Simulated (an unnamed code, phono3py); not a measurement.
# Scattering channels in RbCl (Fm-3m), one at a time, part 3 of 5

Aim: with force constants in hand, see how mesh, solver, isotopes and boundaries change the conductivity of RbCl.

Measurements to reproduce:
- thermal conductivity 2.8 W/m/K near room temperature (given in “Combining the AFLOW GIBBS and Elastic Libraries to efficiently and robustly screen thermo-mechanical properties of solids”, 2017, arXiv:1611.05714)

phono3py 4.10.0; DFT LDA, scalar-relativistic, plane waves, PAW; phono3py on the unnamed code's force constants.

So far, κ at 300 K (W/m/K): step 2 (relaxation-time solution) 4.96; step 11 (q-mesh of the transport sums 25×25×25) 4.98; step 12 (q-mesh of the transport sums 31×31×31) 4.97; step 14 (boundary mean free path 0.03 micrometre) 2.88; step 15 (boundary mean free path 0.1 micrometre) 3.90.

The database entry behind the starting cell differs from later determinations by our own check (about 0.5 % short), so it need not match the best structure at ambient conditions.

## 16. Direct solution of the linearised equation, third order supercell 3×3×3, supercell 6×6×6

Solving the linearised equation directly keeps the heat that normal processes pass on between modes; it is dearer, so the mesh may be smaller.

phono3py.yaml reads:

```yaml
phono3py:
  version: "4.10.0"
  frequency_unit_conversion_factor: 15.633302
  symmetry_tolerance: 1.00000e-05

physical_unit:
  atomic_mass: "AMU"
  length: "angstrom"

space_group:
  type: "Fm-3m"
  number: 225
  Hall_symbol: "-F 4 2 3"

primitive_matrix:
- [  1.000000000000000,  0.000000000000000,  0.000000000000000 ]
- [  0.000000000000000,  1.000000000000000,  0.000000000000000 ]
- [  0.000000000000000,  0.000000000000000,  1.000000000000000 ]

supercell_matrix:
- [   3,   0,   0 ]
- [   0,   3,   0 ]
- [   0,   0,   3 ]

# [primitive_cell block left out]
unit_cell:
  lattice:
  - [     0.000000000000000,     3.188540650900000,     3.188540650900000 ] # a
  - [     3.188540650900000,     0.000000000000000,     3.188540650900000 ] # b
  - [     3.188540650900000,     3.188540650900000,     0.000000000000000 ] # c
  points:
  - symbol: Rb # 1
    coordinates: [  0.000000000000000,  0.000000000000000,  0.000000000000000 ]
    mass: 85.467800
    reduced_to: 1
  - symbol: Cl # 2
    coordinates: [  0.500000000000000,  0.500000000000000,  0.500000000000000 ]
    mass: 35.450000
    reduced_to: 2

# [supercell block left out]
phonon_supercell_matrix:
- [   6,   0,   0 ]
- [   0,   6,   0 ]
- [   0,   0,   6 ]

# [phonon_primitive_cell block left out]
# [phonon_supercell block left out]
nac:
  born_effective_charge:
  - # 1 (Rb)
    - [  1.157822255154862,  0.000000000000000,  0.000000000000000 ]
    - [  0.000000000000000,  1.157822255154862,  0.000000000000000 ]
    - [  0.000000000000000,  0.000000000000000,  1.157822255154862 ]
  - # 2 (Cl)
    - [ -1.157822255154862,  0.000000000000000,  0.000000000000000 ]
    - [  0.000000000000000, -1.157822255154862,  0.000000000000000 ]
    - [  0.000000000000000,  0.000000000000000, -1.157822255154862 ]
  dielectric_constant:
    - [  2.518556897856578,  0.000000000000000,  0.000000000000000 ]
    - [  0.000000000000000,  2.518556897856579,  0.000000000000000 ]
    - [  0.000000000000000,  0.000000000000000,  2.518556897856579 ]
  unit_conversion_factor: 14.399645
```

The run is started by

```bash
$ phono3py phono3py.yaml --mesh 17 17 17 --lbte --isotope --ts 100 300
```

The log of the run:

```text
[banner, memory and clock lines left out]
Rust backend (phonors) using rayon (16 threads).
Running in phono3py.load mode.
Spglib version 2.8.0
----------------------------- General settings -----------------------------
Run mode: conductivity-LBTE
HDF5 data compression filter: gzip
Crystal structure was read from "phono3py.yaml".
Supercell (dim): [3 3 3]
Phonon supercell (dim-fc2): [6 6 6]
Primitive matrix:
  [1. 0. 0.]
  [0. 1. 0.]
  [0. 0. 1.]
Spacegroup: Fm-3m (225)
Use -v option to watch primitive cell, unit cell, and supercell structures.
NAC parameters were read from "phono3py.yaml".
fc3 was read from "fc3.hdf5".
fc2 was read from "fc2.hdf5".
----------------------------- Force constants ------------------------------
Max drift of fc3: -0.00000000 (yyy) -0.00000000 (yyy) -0.00000000 (yyy)
Max drift of fc2: -0.00000000 (zz) -0.00000000 (zz)
--------------------------- Calculation settings ---------------------------
Non-analytical term correction (NAC): True
NAC unit conversion factor:  14.39964
BZ integration: Tetrahedron-method
Temperatures: 100.0  300.0
Cutoff frequency: 0.01
Mesh sampling: [ 17 17 17 ]
Generating grid system ... [ 17 17 17 ]
fc3-r2q-transformation over three atoms: True
--------------------------- Phonon calculations ----------------------------
  PRB 50, 13035(R) (1994), PRB 55, 10355 (1997)
  G-cutoff distance: 1.03, Number of G-points: 307, Lambda: 0.17
Running harmonic phonon calculations...
------------------- Lattice thermal conductivity (LBTE) -------------------
Running heat capacity calculations...
Running velocity calculations...
Running isotope scattering calculations with tetrahedron method...
======================= Grid point 0 (1/165) =======================
q-point: ( 0.00  0.00  0.00)
Boundary mean free path (millimeter): 1000.000
Mass variance parameters: 1.10e-04 5.83e-04
Number of triplets: 165
Frequency     group velocity (x, y, z)     |gv|
  -0.000   (   0.000    0.000    0.000)    0.000
  -0.000   (   0.000    0.000    0.000)    0.000
   0.000   (   0.000    0.000    0.000)    0.000
   3.951   (   0.000    0.000    0.000)    0.000
   3.951   (   0.000    0.000    0.000)    0.000
   3.951   (   0.000    0.000    0.000)    0.000
======================= Grid point 1 (2/165) =======================
q-point: ( 0.06  0.00  0.00)
Boundary mean free path (millimeter): 1000.000
Mass variance parameters: 1.10e-04 5.83e-04
Number of triplets: 489
Frequency     group velocity (x, y, z)     |gv|
   0.377   ( -13.537   13.537   13.537)   23.447
   0.377   ( -13.537   13.537   13.537)   23.447
   0.484   ( -17.396   17.396   17.396)   30.131
   3.943   (   0.551   -0.551   -0.551)    0.954
   3.943   (   0.551   -0.551   -0.551)    0.954
   5.466   (   1.443   -1.443   -1.443)    2.499
[162 grid points left out]
======================= Grid point 1322 (165/165) =======================
q-point: ( 0.71  0.47  0.24)
Boundary mean free path (millimeter): 1000.000
Mass variance parameters: 1.10e-04 5.83e-04
Number of triplets: 1305
Frequency     group velocity (x, y, z)     |gv|
   1.763   (  -0.000   10.382    1.185)   10.450
   1.887   (   0.000   -9.513   -5.423)   10.950
   2.501   (  -0.000    4.929   -1.491)    5.150
   3.852   (   0.000   -1.690    0.764)    1.855
   4.124   (  -0.000    1.582    0.205)    1.595
   4.140   (   0.000   -1.402   -0.224)    1.420
=================== End of collection of collisions ===================
- Collision matrix shape (1, 2, 165, 6, 3, 165, 6, 3)
- Averaging collision matrix elements by phonon degeneracy [0.033s]
- Making collision matrix symmetric (Rust) [0.005s]
Diagonalize by scipy.linalg.lapack.dsyev sum=2.6e+01 d=-3.6e-15 [34.274s]
Pinv by ignoring 842/2970 dims under abs(eig)<1.0e-08 (np.dot) [0.008s]
----------- Thermal conductivity (W/m-k) with tetrahedron method -----------
#  T(K)        xx         yy         zz         yz         xz         xy
  100.0      16.294     16.294     16.294      0.000     -0.000     -0.000
  (RTA)      15.860     15.860     15.860      0.000      0.000     -0.000
Diagonalize by scipy.linalg.lapack.dsyev sum=6.6e+01 d=0.0e+00 [33.144s]
Pinv by ignoring 842/2970 dims under abs(eig)<1.0e-08 (np.dot) [0.007s]
#  T(K)        xx         yy         zz         yz         xz         xy
  300.0       5.104      5.104      5.104      0.000      0.000     -0.000
  (RTA)       4.963      4.963      4.963      0.000     -0.000     -0.000
Thermal conductivity related properties were written into
"kappa-m171717.hdf5".
Eigenvalues of collision matrix were written into "coleigs-m171717.hdf5"
Summary of calculation was written in "phono3py.yaml".
```

It took 81 s on 16 threads of Arm Neoverse V2, shared host; peak memory 0.28 GiB.

This step gave:

```yaml
kappa_at_300_k: 5.104 W/m/K
kappa_xx_yy_zz_at_300_k: 5.104, 5.104, 5.104 W/m/K
```

W/m/K. Kappa, by row:

| T (K) | xx | yy | zz | yz | xz | xy | RTA mean |
| --- | --- | --- | --- | --- | --- | --- | --- |
| 100 | 16.29 | 16.29 | 16.29 | 0 | 0 | 0 | 15.86 |
| 300 | 5.104 | 5.104 | 5.104 | 0 | 0 | 0 | 4.963 |

κ at 300 K goes from 4.96 in the base run to 5.10 W/(m K).

## 17. Adding coherences, third order supercell 3×3×3, supercell 6×6×6

Close branches can carry heat by tunnelling between them, which the particle picture leaves out.

phono3py.yaml is that of step 16.

The run is started by

```bash
$ phono3py phono3py.yaml --mesh 17 17 17 --br --isotope --tt smm19 --ts 100 150 200 300 400 500
```

The log of the run:

```text
[banner, memory and clock lines left out]
Rust backend (phonors) using rayon (16 threads).
Running in phono3py.load mode.
Spglib version 2.8.0
----------------------------- General settings -----------------------------
Run mode: conductivity-RTA
HDF5 data compression filter: gzip
Crystal structure was read from "phono3py.yaml".
Supercell (dim): [3 3 3]
Phonon supercell (dim-fc2): [6 6 6]
Primitive matrix:
  [1. 0. 0.]
  [0. 1. 0.]
  [0. 0. 1.]
Spacegroup: Fm-3m (225)
Use -v option to watch primitive cell, unit cell, and supercell structures.
NAC parameters were read from "phono3py.yaml".
fc3 was read from "fc3.hdf5".
fc2 was read from "fc2.hdf5".
----------------------------- Force constants ------------------------------
Max drift of fc3: -0.00000000 (yyy) -0.00000000 (yyy) -0.00000000 (yyy)
Max drift of fc2: -0.00000000 (zz) -0.00000000 (zz)
--------------------------- Calculation settings ---------------------------
Non-analytical term correction (NAC): True
NAC unit conversion factor:  14.39964
BZ integration: Tetrahedron-method
Temperature:  100.0  150.0  200.0  300.0  400.0 ... 500.0
Cutoff frequency: 0.01
Mesh sampling: [ 17 17 17 ]
Generating grid system ... [ 17 17 17 ]
fc3-r2q-transformation over three atoms: True
Optional transport type: SMM19
--------------------------- Phonon calculations ----------------------------
  PRB 50, 13035(R) (1994), PRB 55, 10355 (1997)
  G-cutoff distance: 1.03, Number of G-points: 307, Lambda: 0.17
Running harmonic phonon calculations...
-------------------- Lattice thermal conductivity (RTA) --------------------
Running heat capacity calculations...
Running velocity calculations...
Running isotope scattering calculations with tetrahedron method...
======================= Grid point 0 (1/165) =======================
q-point: ( 0.00  0.00  0.00)
Boundary mean free path (millimeter): 1000.000
Mass variance parameters: 1.10e-04 5.83e-04
Number of triplets: 165
Frequency     group velocity (x, y, z)     |gv|
  -0.000   (   0.000    0.000    0.000)    0.000
  -0.000   (   0.000    0.000    0.000)    0.000
   0.000   (   0.000    0.000    0.000)    0.000
   3.951   (   0.000    0.000    0.000)    0.000
   3.951   (   0.000    0.000    0.000)    0.000
   3.951   (   0.000    0.000    0.000)    0.000
======================= Grid point 1 (2/165) =======================
q-point: ( 0.06  0.00  0.00)
Boundary mean free path (millimeter): 1000.000
Mass variance parameters: 1.10e-04 5.83e-04
Number of triplets: 489
Frequency     group velocity (x, y, z)     |gv|
   0.377   ( -13.537   13.537   13.537)   23.447
   0.377   ( -13.537   13.537   13.537)   23.447
   0.484   ( -17.396   17.396   17.396)   30.131
   3.943   (   0.551   -0.551   -0.551)    0.954
   3.943   (   0.551   -0.551   -0.551)    0.954
   5.466   (   1.443   -1.443   -1.443)    2.499
[162 grid points left out]
======================= Grid point 1322 (165/165) =======================
q-point: ( 0.71  0.47  0.24)
Boundary mean free path (millimeter): 1000.000
Mass variance parameters: 1.10e-04 5.83e-04
Number of triplets: 1305
Frequency     group velocity (x, y, z)     |gv|
   1.763   (  -0.000   10.382    1.185)   10.450
   1.887   (   0.000   -9.513   -5.423)   10.950
   2.501   (  -0.000    4.929   -1.491)    5.150
   3.852   (   0.000   -1.690    0.764)    1.855
   4.124   (  -0.000    1.582    0.205)    1.595
   4.140   (   0.000   -1.402   -0.224)    1.420
=================== End of collection of collisions ===================
----------- Thermal conductivity (W/m-k) with tetrahedron method -----------
#          T(K)        xx         yy         zz         yz         xz         xy
K_intra   100.0      15.860     15.860     15.860      0.000      0.000     -0.000
K_intra   150.0      10.138     10.138     10.138      0.000      0.000     -0.000
K_intra   200.0       7.503      7.503      7.503      0.000      0.000     -0.000
K_intra   300.0       4.963      4.963      4.963      0.000      0.000     -0.000
K_intra   400.0       3.716      3.716      3.716      0.000      0.000     -0.000
K_intra   500.0       2.972      2.972      2.972      0.000      0.000     -0.000

K_inter   100.0       0.057      0.057      0.057      0.000      0.000     -0.000
K_inter   150.0       0.049      0.049      0.049      0.000      0.000     -0.000
K_inter   200.0       0.048      0.048      0.048      0.000      0.000     -0.000
K_inter   300.0       0.052      0.052      0.052      0.000      0.000     -0.000
K_inter   400.0       0.058      0.058      0.058      0.000      0.000     -0.000
K_inter   500.0       0.065      0.065      0.065      0.000      0.000     -0.000

K_TOT     100.0      15.917     15.917     15.917      0.000      0.000     -0.000
K_TOT     150.0      10.187     10.187     10.187      0.000      0.000     -0.000
K_TOT     200.0       7.551      7.551      7.551      0.000      0.000     -0.000
K_TOT     300.0       5.016      5.016      5.016      0.000      0.000     -0.000
K_TOT     400.0       3.775      3.775      3.775      0.000      0.000     -0.000
K_TOT     500.0       3.037      3.037      3.037      0.000      0.000     -0.000

Thermal conductivity related properties were written into
"kappa-m171717.hdf5".
Summary of calculation was written in "phono3py.yaml".
```

Wall time 9.4 s (16 threads); peak memory 0.22 GiB.

This step gave:

```
κ at 300 K            : 5.016 W/m/K
κ xx, yy, zz at 300 K : 5.016, 5.016, 5.016 W/m/K
```

W/m/K. Kappa, by row:

| T (K) | xx | yy | zz | yz | xz | xy | intra mean | inter mean |
| --- | --- | --- | --- | --- | --- | --- | --- | --- |
| 100 | 15.92 | 15.92 | 15.92 | 0 | 0 | 0 | 15.86 | 0.05666 |
| 150 | 10.19 | 10.19 | 10.19 | 0 | 0 | 0 | 10.14 | 0.04903 |
| 200 | 7.551 | 7.551 | 7.551 | 0 | 0 | 0 | 7.503 | 0.04842 |
| 300 | 5.016 | 5.016 | 5.016 | 0 | 0 | 0 | 4.963 | 0.05248 |
| 400 | 3.775 | 3.775 | 3.775 | 0 | 0 | 0 | 3.716 | 0.05844 |
| 500 | 3.037 | 3.037 | 3.037 | 0 | 0 | 0 | 2.972 | 0.06464 |

κ at 300 K goes from 4.96 in the base run to 5.02 W/(m K).

## 18. Gaussian smearing, third order supercell 3×3×3, supercell 6×6×6

A Gaussian replaces the tetrahedron method for energy conservation; its width must match the mesh.

phono3py.yaml is that of step 17.

The run is started by

```bash
$ phono3py phono3py.yaml --mesh 17 17 17 --br --isotope --sigma 0.03 --ts 100 300
```

The log of the run:

```text
[banner, memory and clock lines left out]
Rust backend (phonors) using rayon (16 threads).
Running in phono3py.load mode.
Spglib version 2.8.0
----------------------------- General settings -----------------------------
Run mode: conductivity-RTA
HDF5 data compression filter: gzip
Crystal structure was read from "phono3py.yaml".
Supercell (dim): [3 3 3]
Phonon supercell (dim-fc2): [6 6 6]
Primitive matrix:
  [1. 0. 0.]
  [0. 1. 0.]
  [0. 0. 1.]
Spacegroup: Fm-3m (225)
Use -v option to watch primitive cell, unit cell, and supercell structures.
NAC parameters were read from "phono3py.yaml".
fc3 was read from "fc3.hdf5".
fc2 was read from "fc2.hdf5".
----------------------------- Force constants ------------------------------
Max drift of fc3: -0.00000000 (yyy) -0.00000000 (yyy) -0.00000000 (yyy)
Max drift of fc2: -0.00000000 (zz) -0.00000000 (zz)
--------------------------- Calculation settings ---------------------------
Non-analytical term correction (NAC): True
NAC unit conversion factor:  14.39964
BZ integration: Smearing=0.03
Temperature:  100.0  300.0
Cutoff frequency: 0.01
Mesh sampling: [ 17 17 17 ]
Generating grid system ... [ 17 17 17 ]
fc3-r2q-transformation over three atoms: True
--------------------------- Phonon calculations ----------------------------
  PRB 50, 13035(R) (1994), PRB 55, 10355 (1997)
  G-cutoff distance: 1.03, Number of G-points: 307, Lambda: 0.17
Running harmonic phonon calculations...
-------------------- Lattice thermal conductivity (RTA) --------------------
Running heat capacity calculations...
Running velocity calculations...
Running isotope scattering calculations sigma=0.03...
======================= Grid point 0 (1/165) =======================
q-point: ( 0.00  0.00  0.00)
Boundary mean free path (millimeter): 1000.000
Mass variance parameters: 1.10e-04 5.83e-04
Number of triplets: 165
Frequency     group velocity (x, y, z)     |gv|
  -0.000   (   0.000    0.000    0.000)    0.000
  -0.000   (   0.000    0.000    0.000)    0.000
   0.000   (   0.000    0.000    0.000)    0.000
   3.951   (   0.000    0.000    0.000)    0.000
   3.951   (   0.000    0.000    0.000)    0.000
   3.951   (   0.000    0.000    0.000)    0.000
======================= Grid point 1 (2/165) =======================
q-point: ( 0.06  0.00  0.00)
Boundary mean free path (millimeter): 1000.000
Mass variance parameters: 1.10e-04 5.83e-04
Number of triplets: 489
Frequency     group velocity (x, y, z)     |gv|
   0.377   ( -13.537   13.537   13.537)   23.447
   0.377   ( -13.537   13.537   13.537)   23.447
   0.484   ( -17.396   17.396   17.396)   30.131
   3.943   (   0.551   -0.551   -0.551)    0.954
   3.943   (   0.551   -0.551   -0.551)    0.954
   5.466   (   1.443   -1.443   -1.443)    2.499
[162 grid points left out]
======================= Grid point 1322 (165/165) =======================
q-point: ( 0.71  0.47  0.24)
Boundary mean free path (millimeter): 1000.000
Mass variance parameters: 1.10e-04 5.83e-04
Number of triplets: 1305
Frequency     group velocity (x, y, z)     |gv|
   1.763   (  -0.000   10.382    1.185)   10.450
   1.887   (   0.000   -9.513   -5.423)   10.950
   2.501   (  -0.000    4.929   -1.491)    5.150
   3.852   (   0.000   -1.690    0.764)    1.855
   4.124   (  -0.000    1.582    0.205)    1.595
   4.140   (   0.000   -1.402   -0.224)    1.420
=================== End of collection of collisions ===================
----------- Thermal conductivity (W/m-k) for sigma=0.03 -----------
#  T(K)        xx         yy         zz         yz         xz         xy
  100.0      15.901     15.901     15.901      0.000      0.000     -0.000
  300.0       4.978      4.978      4.978      0.000      0.000     -0.000

Thermal conductivity related properties and sigma 0.03
were written into "kappa-m171717-s0.03.hdf5".
Summary of calculation was written in "phono3py.yaml".
```

The job ended after 8.2 s (16 threads; peak memory 0.22 GiB).

Numbers from this step:

```yaml
kappa_at_300_k: 4.978 W/m/K
kappa_xx_yy_zz_at_300_k: 4.978, 4.978, 4.978 W/m/K
```

W/m/K. Kappa, by row:

| T (K) | xx | yy | zz | yz | xz | xy |
| --- | --- | --- | --- | --- | --- | --- |
| 100 | 15.9 | 15.9 | 15.9 | 0 | 0 | 0 |
| 300 | 4.978 | 4.978 | 4.978 | 0 | 0 | 0 |

With a width of 0.03 THz κ at 300 K is 4.98 W/(m K), +0.3 % from the tetrahedron value.

## 19. Gaussian smearing, third order supercell 3×3×3, supercell 6×6×6 (run 2)

A Gaussian replaces the tetrahedron method for energy conservation; its width must match the mesh.

phono3py.yaml is that of step 18.

The run is started by

```bash
$ phono3py phono3py.yaml --mesh 17 17 17 --br --isotope --sigma 1 --ts 100 300
```

The log of the run:

```text
[banner, memory and clock lines left out]
Rust backend (phonors) using rayon (16 threads).
Running in phono3py.load mode.
Spglib version 2.8.0
----------------------------- General settings -----------------------------
Run mode: conductivity-RTA
HDF5 data compression filter: gzip
Crystal structure was read from "phono3py.yaml".
Supercell (dim): [3 3 3]
Phonon supercell (dim-fc2): [6 6 6]
Primitive matrix:
  [1. 0. 0.]
  [0. 1. 0.]
  [0. 0. 1.]
Spacegroup: Fm-3m (225)
Use -v option to watch primitive cell, unit cell, and supercell structures.
[...]
Number of triplets: 1305
Frequency     group velocity (x, y, z)     |gv|
[...]
4.124   (  -0.000    1.582    0.205)    1.595
   4.140   (   0.000   -1.402   -0.224)    1.420
=================== End of collection of collisions ===================
----------- Thermal conductivity (W/m-k) for sigma=1.0 -----------
#  T(K)        xx         yy         zz         yz         xz         xy
  100.0      17.357     17.357     17.357      0.000      0.000     -0.000
  300.0       5.439      5.439      5.439      0.000      0.000     -0.000

Thermal conductivity related properties and sigma 1.0
were written into "kappa-m171717-s1.hdf5".
Summary of calculation was written in "phono3py.yaml".
```

Elapsed: 8.2 s, on 16 threads; peak memory 0.22 GiB; 79 s of CPU time.

This step gave:

```
κ at 300 K            : 5.439 W/m/K
κ xx, yy, zz at 300 K : 5.439, 5.439, 5.439 W/m/K
```

W/m/K. Kappa, by row:

| T (K) | xx | yy | zz | yz | xz | xy |
| --- | --- | --- | --- | --- | --- | --- |
| 100 | 17.36 | 17.36 | 17.36 | 0 | 0 | 0 |
| 300 | 5.439 | 5.439 | 5.439 | 0 | 0 | 0 |

With a width of 1 THz κ at 300 K is 5.44 W/(m K), +9.6 % from the tetrahedron value; a width this large blurs energy conservation.

Between step 18 and this run (sigma 1 THz) the value for the κ at 300 K moves from 4.98 W/m/K to 5.44 W/m/K (+9 %).

(Part 3 of 5 ends here.)

[Logs are printed without paths, hosts, clocks, repeated set-up lines and the standing remarks that a program may print on its own settings, such as how far it seeks lower states.]

[Hosts, paths, dates, database ids (printed as entryN), source tags and the programs' standing remarks are cut or masked in the printed files.]

[A step with changed settings may run another functional than the one named; its input shows which.]
